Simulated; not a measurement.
# Optical spectrum of Ti2CBr2 (model structure), level by level, part 2 of 2

Settings are changed, step by step, from a base run on Ti2CBr2 (model structure). The structure is a model built here, which may or may not match a known phase.

DFT, PBE, plane-wave PAW, default files, scalar-relativistic, independent-particle optical response without local fields.

So far. Step 4 (Sum at the mesh points, 17×17×1): The sum runs over mesh points 0.13 Å⁻¹ apart with no interpolation, so peaks are partly noise of the mesh, and the Drude plasma energy, a sum over the Fermi surface, isn't converged. Step 6 (One more variant): The strongest peak, at 4.50 eV before, now lies at 10.7 eV, at about the same cost. The lines are 1.5 eV wide here and 0.05 eV there, which moves peaks by itself.

### 7. Spin-orbit coupling (continued)

The absorbance of the free sheet has structure finer than the step of the table below, so its rows give means over 0.5 eV, whole bins alone (the curve runs from 0.3 to 20 eV). Peaks (eV: height): base run 0.60: 18.4, 4.50: 27.3, 5.45: 20.4, 6.80: 17.8, 7.10: 16.3, 10.95: 25.2, 12.55: 17.3; spin-orbit coupling 0.60: 18.5, 4.50: 26.9, 5.45: 19.6, 6.80: 16.9, 7.10: 16.3, 10.90: 24.9, 12.60: 16.9.

The runs together. Absorbance of the free sheet against photon energy; means over each step:

```
photon energy (eV)  base run (%)  spin-orbit coupling (%)
               1.0          4.66                     4.69
               1.5          2.94                     2.95
               2.0          3.66                     3.63
               2.5          3.50                     3.56
               3.0          5.06                     5.05
               3.5          6.14                     6.36
               4.0          12.3                     12.3
               4.5          21.8                     21.6
               5.0          14.5                     14.6
               5.5          17.7                     17.6
               6.0          9.40                     9.48
               6.5          10.4                     10.4
               7.0          13.4                     13.4
               7.5          8.93                     9.13
               8.0          13.0                     12.9
               8.5          10.4                     10.2
               9.0          10.7                     11.0
               9.5          18.8                     18.8
              10.0          20.0                     20.0
              10.5          21.5                     21.4
              11.0          21.1                     21.1
              11.5          15.5                     15.4
              12.0          14.5                     14.5
              12.5          15.8                     15.5
              13.0          13.8                     13.9
              13.5          13.0                     13.0
              14.0          11.3                     11.4
              14.5          9.97                     9.96
              15.0          10.2                     10.2
              15.5          9.80                     9.78
              16.0          8.59                     8.66
              16.5          8.10                     8.05
              17.0          6.66                     6.70
              17.5          6.29                     6.31
              18.0          5.56                     5.55
              18.5          4.88                     4.91
              19.0          4.45                     4.45
              19.5          3.93                     4.00
```

The strongest peak stays at 4.50 eV, at 15 times the base run's time.

### 8. Functional PBEsol

Another local or semilocal functional on the same cell shows how much of the result is the choice of functional.

This step: DFT, PBEsol, plane-wave PAW, default files, scalar-relativistic, independent-particle optical response without local fields.

File input.yaml:

```yaml
crystal:
  lattice:
    - [3.3201599595, 0.0, 0.0]
    - [-1.6600799797, 2.8753428695, 0.0]
    - [0.0, 0.0, 20.79]
  atoms:
    - { symbol: Br, position: [0.0, 0.0, 0.3607517786] }
    - { symbol: Br, position: [0.6666666667, 0.3333333333, 0.6392482214] }
    - { symbol: Ti, position: [0.0, 0.0, 0.5511123647] }
    - { symbol: Ti, position: [0.6666666667, 0.3333333333, 0.4488876353] }
    - { symbol: C, position: [0.3333333333, 0.6666666667, 0.5] }
kpoints:
  mp_grid: { grid: [12, 12, 1] }
scf:
  occupations: { method: fermi_dirac, width: 0.05 }
hamiltonian:
  xc: pbesol
  pseudopotentials: { kind: paw }
output:
  optics:
    e_range: [0, 20]
    de: 0.05
    sigma: 0.05
    drude_damping: 0.1
    nscf_kmesh: { grid: [18, 18, 1] }
    bands: { spectra_wanted_up_to: 20 }
```

Run with:

```console
$ dft run input.yaml --threads 4 --pin off --max-ram 8192MiB --backend cpu --events-out ev --progress --plain --runs-dir out
```

Wall time 43 s (4 threads of Intel Xeon Platinum 8375C at 2.90GHz (Ice Lake), shared host); peak memory 1.5 GiB.

This step gave:

```
strongest absorbance peak                           : 4.508 eV
peak absorbance                                     : 27.04 %
bands summed                                        : 103
spectra valid up to                                 : 27.42 eV
program's estimate of the k-sum error in Im epsilon : 0.13 %
electrons in the f-sum                              : 31.72
```

The absorbance of the free sheet has structure finer than the step of the table below, so its rows give means over 0.5 eV, whole bins alone (the curve runs from 0.3 to 20 eV). Peaks (eV: height): base run 0.60: 18.4, 4.50: 27.3, 5.45: 20.4, 6.80: 17.8, 7.10: 16.3, 10.95: 25.2, 12.55: 17.3; functional PBEsol 0.60: 18.5, 4.50: 27.0, 5.45: 20.6, 6.80: 17.9, 9.40: 22.0, 10.90: 24.5, 12.55: 17.1.

The runs together. The absorbance of the free sheet by photon energy; means over each step:

```
photon energy (eV)  base run (%)  functional PBEsol (%)
               1.0          4.66                   4.74
               1.5          2.94                   2.90
               2.0          3.66                   3.71
               2.5          3.50                   3.54
               3.0          5.06                   5.19
               3.5          6.14                   6.19
               4.0          12.3                   12.3
               4.5          21.8                   21.9
               5.0          14.5                   14.8
               5.5          17.7                   17.9
               6.0          9.40                   9.65
               6.5          10.4                   10.4
               7.0          13.4                   13.9
               7.5          8.93                   9.38
               8.0          13.0                   13.3
               8.5          10.4                   10.6
               9.0          10.7                   11.9
               9.5          18.8                   20.0
              10.0          20.0                   20.0
              10.5          21.5                   21.2
              11.0          21.1                   20.7
              11.5          15.5                   15.4
              12.0          14.5                   14.0
              12.5          15.8                   15.6
              13.0          13.8                   13.6
              13.5          13.0                   12.7
              14.0          11.3                   11.0
              14.5          9.97                   9.71
              15.0          10.2                   10.1
              15.5          9.80                   9.74
              16.0          8.59                   8.42
              16.5          8.10                   7.85
              17.0          6.66                   6.50
              17.5          6.29                   6.09
              18.0          5.56                   5.50
              18.5          4.88                   4.75
              19.0          4.45                   4.34
              19.5          3.93                   3.87
```

The strongest peak hardly moves (4.502 to 4.508 eV), at about the same cost.

### 9. Outcome

```json
{"strongest absorbance peak": "4.50 eV", "peak absorbance": "27.3 %"}
```

In the base run the highest peak of the absorbance, the carriers’ rise at the lowest energies apart, is 27.3 % of normally incident light, at 4.50 eV (E ∥ x, up to 20 eV). The carriers' damping of 0.1 eV is typed, not computed; it shapes the response at the lowest energies. The run has no spin polarisation; magnetic order or correlation, untested here, could change the spectrum. In the base run the cell is 20.8 Å high, and the in-plane polarisability is (ε − 1) times that height over 4π; a run in another cell uses its own height. The Fermi-Dirac width of 0.05 eV acts as an electron temperature of 580 K in the carriers' term.

[Logs are printed without paths, hosts, clocks, repeated set-up lines and the standing remarks that a program may print on its own settings, such as how far it seeks lower states.]

[Hosts, paths, dates, database ids (printed as entryN), source tags and the programs' standing remarks are cut or masked in the printed files.]
